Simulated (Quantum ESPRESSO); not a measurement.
# CaMn2P2: orders under uniaxial strain, part 2 of 2

Wanted: the trend of the moments of CaMn2P2 with uniaxial strain.

Quantum ESPRESSO 7.5; PBEsol; plane waves with GBRV 1.5 PBEsol potentials, no spin-orbit coupling.

So far, absolute magnetization (μB): step 2 (factor along z 0.94, ferro ++) 3.58; step 3 (antiferromagnetic, Kohn–Sham states 34, start moments [0.0 …) 4.37; step 5 (cell volume +12.8 %, value 1.06 factor) 4.84.

## (6) A faulty input

One input was spoiled on purpose, to see how the program answers.

File pw.in:

```
&CONTROL
  calculation = 'scf'
  prefix = 'pwscf'
  outdir = './tmp'
  pseudo_dir = './pseudo'
  disk_io = 'nowf'
  tprnfor = .true.
  tstress = .true.
/
&SYSTEM
  ibrav = 0
  nat = 5
  ntyp = 3
  ecutwfc = 40
  ecutrho = 280
  nbnd = 38
  occupations = 'smearing'
  smearing = 'fd'
  degauss = 0.07349864
  nspin = 2
  starting_magnetization(1) = 0
  starting_magnetization(2) = 0.2333
  starting_magnetization(3) = 0
/
&ELECTRONS
  conv_thr = 1d-08
  electron_maxstep = 60
  mixing_beta = 0.3
/
ATOMIC_SPECIES
Ca     40.0780 ca_pbesol_v1.uspp.F.UPF
Mn     54.9380 mn_pbesol_v1.5.uspp.F.UPF
P      30.9738 p_pbesol_v1.5.uspp.F.UPF
CELL_PARAMETERS angstrom
   3.7945547274    0.0000000000    0.0000000000
  -1.8972773637    3.2861807900    0.0000000000
   0.0000000000    0.0000000000    6.7817440000
ATOMIC_POSITIONS crystal
Ca      0.0000000000    0.0000000000    0.0000000000
Mn      0.3333333300    0.6666666700    0.6166500000
Mn      0.6666666700    0.3333333300    0.3833500000
P       0.6666666700    0.3333333300    0.7180050000
P       0.3333333300    0.6666666700    0.2819950000
K_POINTS automatic
8 8 4 0 0 0
```

Launch:

```console
OMP_NUM_THREADS=1 mpirun -n 2 pw.x -nk 2 -in pw.in > pw.out
```

Log:

```text
[banner, memory and clock lines left out]
Program PWSCF v.7.5 starts

     Message from routine setup:
     using ibrav=0 with symmetry is DISCOURAGED, use correct ibrav instead

     bravais-lattice index     =            0
     lattice parameter (alat)  =       7.1707  a.u.
     unit-cell volume          =     570.6769 (a.u.)^3
     number of atoms/cell      =            5
     number of atomic types    =            3
     number of electrons       =        50.00
     number of Kohn-Sham states=           38
     kinetic-energy cutoff     =      40.0000  Ry
     charge density cutoff     =     280.0000  Ry
     scf convergence threshold =      1.0E-08
     mixing beta               =       0.3000
     number of iterations used =            8  plain     mixing
     Exchange-correlation= SLA  PW   PSX  PSC
                           (   1   4  10   8   0   0   0)

     [... lines left out ...]
     PseudoPot. # 1 for Ca read from file:
     ca_pbesol_v1.uspp.F.UPF
     Pseudo is Ultrasoft + core correction, Zval = 10.0

     PseudoPot. # 2 for Mn read from file:
     mn_pbesol_v1.5.uspp.F.UPF
     Pseudo is Ultrasoft + core correction, Zval = 15.0

     PseudoPot. # 3 for P  read from file:
     p_pbesol_v1.5.uspp.F.UPF
     Pseudo is Ultrasoft + core correction, Zval =  5.0

     atomic species   valence    mass     pseudopotential
     Ca               10.00    40.07800     Ca( 1.00)
     Mn               15.00    54.93800     Mn( 1.00)
     P                 5.00    30.97380     P ( 1.00)

     Starting magnetic structure
     atomic species   magnetization
     Ca              0.000
     Mn              0.233
     P               0.000

     12 Sym. Ops., with inversion, found

   Cartesian axes

     site n.     atom                  positions (alat units)
         1        Ca     tau(   1) = (   0.0000000   0.0000000   0.0000000  )
         2        Mn     tau(   2) = (  -0.0000000   0.5773503   1.1020957  )
         3        Mn     tau(   3) = (   0.5000000   0.2886751   0.6851348  )
         4        P      tau(   4) = (   0.5000000   0.2886751   1.2832404  )
         5        P      tau(   5) = (  -0.0000000   0.5773503   0.5039901  )

     number of k points=    35  Fermi-Dirac smearing, width (Ry)=  0.0735

     Dense  grid:    44991 G-vectors     FFT dimensions: (  40,  40,  72)

     Smooth grid:    19485 G-vectors     FFT dimensions: (  30,  30,  54)

     Check: negative core charge=   -0.000031
     Generating pointlists ...
     new r_m :   0.3161 (alat units)  2.2669 (a.u.) for type    1
     new r_m :   0.2467 (alat units)  1.7691 (a.u.) for type    2
     new r_m :   0.2467 (alat units)  1.7691 (a.u.) for type    3

     Initial potential from superposition of free atoms

     starting charge      48.9944, renormalised to      50.0000
     Starting wfcs are   44 randomized atomic wfcs

     Self-consistent Calculation

     iteration #  1     ecut=    40.00 Ry     beta= 0.30
     Davidson diagonalization with overlap
     ethr =  1.00E-02,  avg # of iterations =  3.7

     total energy              =    -528.15601345 Ry
     estimated scf accuracy    <       1.92846717 Ry

     total magnetization       =     3.67 Bohr mag/cell
     absolute magnetization    =     3.95 Bohr mag/cell

     [... further iterations left out ...]

     iteration # 15     ecut=    40.00 Ry     beta= 0.30
     Davidson diagonalization with overlap
     ethr =  8.13E-11,  avg # of iterations =  4.1

     Magnetic moment per site  (integrated on atomic sphere of radius R)
     atom   1 (R=0.316)  charge=  8.4030  magn=  0.0000
     atom   2 (R=0.247)  charge= 12.8623  magn= -0.0000
     atom   3 (R=0.247)  charge= 12.8623  magn= -0.0000
     atom   4 (R=0.247)  charge=  2.6829  magn= -0.0000
     atom   5 (R=0.247)  charge=  2.6829  magn= -0.0000

     End of self-consistent calculation

     [... lines left out ...]
     the Fermi energy is    10.9189 ev

!    total energy              =    -528.74536744 Ry
     estimated scf accuracy    <          2.6E-09 Ry
     smearing contrib. (-TS)   =      -0.97154700 Ry
     internal energy E=F+TS    =    -527.77382044 Ry

     The total energy is F=E-TS. E is the sum of the following terms:
     one-electron contribution =    -340.00862956 Ry
     hartree contribution      =     188.65407161 Ry
     xc contribution           =     -76.24815485 Ry
     ewald contribution        =    -300.17110763 Ry

     total magnetization       =     0.00 Bohr mag/cell
     absolute magnetization    =     0.00 Bohr mag/cell

     convergence has been achieved in  15 iterations

     Forces acting on atoms (cartesian axes, Ry/au):

     atom    1 type  1   force =     0.00000000   -0.00000000    0.00000000
     atom    2 type  2   force =     0.00000000    0.00000000    0.01355660
     atom    3 type  2   force =     0.00000000    0.00000000   -0.01355660
     atom    4 type  3   force =     0.00000000    0.00000000    0.00874196
     atom    5 type  3   force =     0.00000000    0.00000000   -0.00874196

     Total force =     0.022812     Total SCF correction =     0.000127

     Computing stress (Cartesian axis) and pressure

          total   stress  (Ry/bohr**3)                   (kbar)     P=       32.53
   0.00021457  -0.00000000   0.00000000           31.56       -0.00        0.00
   0.00000000   0.00021457   0.00000000            0.00       31.56        0.00
  -0.00000000  -0.00000000   0.00023420           -0.00       -0.00       34.45
```

The job ended after 80 s (2 MPI ranks of Intel Xeon 6975P-C (Granite Rapids), shared host; peak memory 0.4 GiB; 2.6 min of CPU time).

The run converged, but its input is faulty, so its numbers are not to be trusted.

The fault in the input: a smearing of electronvolts.

Side by side:

```tsv
quantity	this run	same start on sound input	difference
largest moment (μB)	0	1.8286	-1.83
magnetization (μB)	0	3.798	-3.80
absolute magnetization (μB)	0	4.298	-4.30
```

One result that differs is the largest moment, 0 μB against 1.83 μB.

## (7) All points

The runs not shown differ from these in the moved quantity alone.

States, by row:

```tsv
c axis	ferro ++	antiferro +-	no spin polarisation
0.94	ferromagnetic	antiferromagnetic	non-magnetic
0.97	ferromagnetic	antiferromagnetic	non-magnetic
1	ferromagnetic	antiferromagnetic	non-magnetic
1.03	ferromagnetic	antiferromagnetic	non-magnetic
1.06	ferromagnetic	antiferromagnetic	non-magnetic
```

Table of largest site moment by c axis:

```tsv
c axis (factor)	ferro ++ (μB)	antiferro +- (μB)
0.9400	1.47	1.80
0.9700	1.67	2.06
1.0000	1.83	2.30
1.0300	1.96	2.50
1.0600	2.07	2.65
```

Table of energy less that of the parallel start by c axis; values in meV a seeded atom:

```tsv
c axis (factor)	antiferro +-	no spin polarisation
0.9400	-12.3	76.1
0.9700	-7.11	119
1.0000	-7.95	162
1.0300	-16.2	203
1.0600	-30.7	243
```

Energy over the lowest against c axis; values in meV an atom:

```tsv
c axis (factor)	ferro ++	antiferro +-	no spin polarisation
0.9400	24.2	19.3	54.6
0.9700	2.84	0	50.3
1.0000	7.45	4.27	72.1
1.0300	32.7	26.3	114
1.0600	73.8	61.5	171
```

## (8) What came out

```json
{"moment, parallel start": "1.47 to 2.07 μB", "states met from these starts": "antiferromagnetic and ferromagnetic"}
```

The moment of the parallel start goes from 1.47 μB at 0.94 to 2.07 μB at 1.06. The net moment of the cell goes from 3.1 to 4.31 μB. The radius of the spheres follows the nearest distance, so part of the change of the site moments is the spheres'. The largest moment of the start antiferro +- lies between 1.80 and 2.65 μB. The start antiferro +- lies under the parallel one at every finished point, by 7.11 to 30.7 meV a seeded atom. Energies are free energies at an electronic temperature of 1160 K, which lowers moments and differences where the moments are itinerant.

[Logs and program files are shortened in this print: banners, set-up blocks, solver, clock and traceback lines can be left out without a mark of their own.]

[Logs are printed without paths, hosts, clocks, repeated set-up lines and the standing remarks that a program may print on its own settings, such as how far it seeks lower states.]

[Hosts, paths, dates, database ids (printed as entryN), source tags and the programs' standing remarks are cut or masked in the printed files.]

[Where a cell is said to come from a database of computed structures, the database is the Materials Project.]
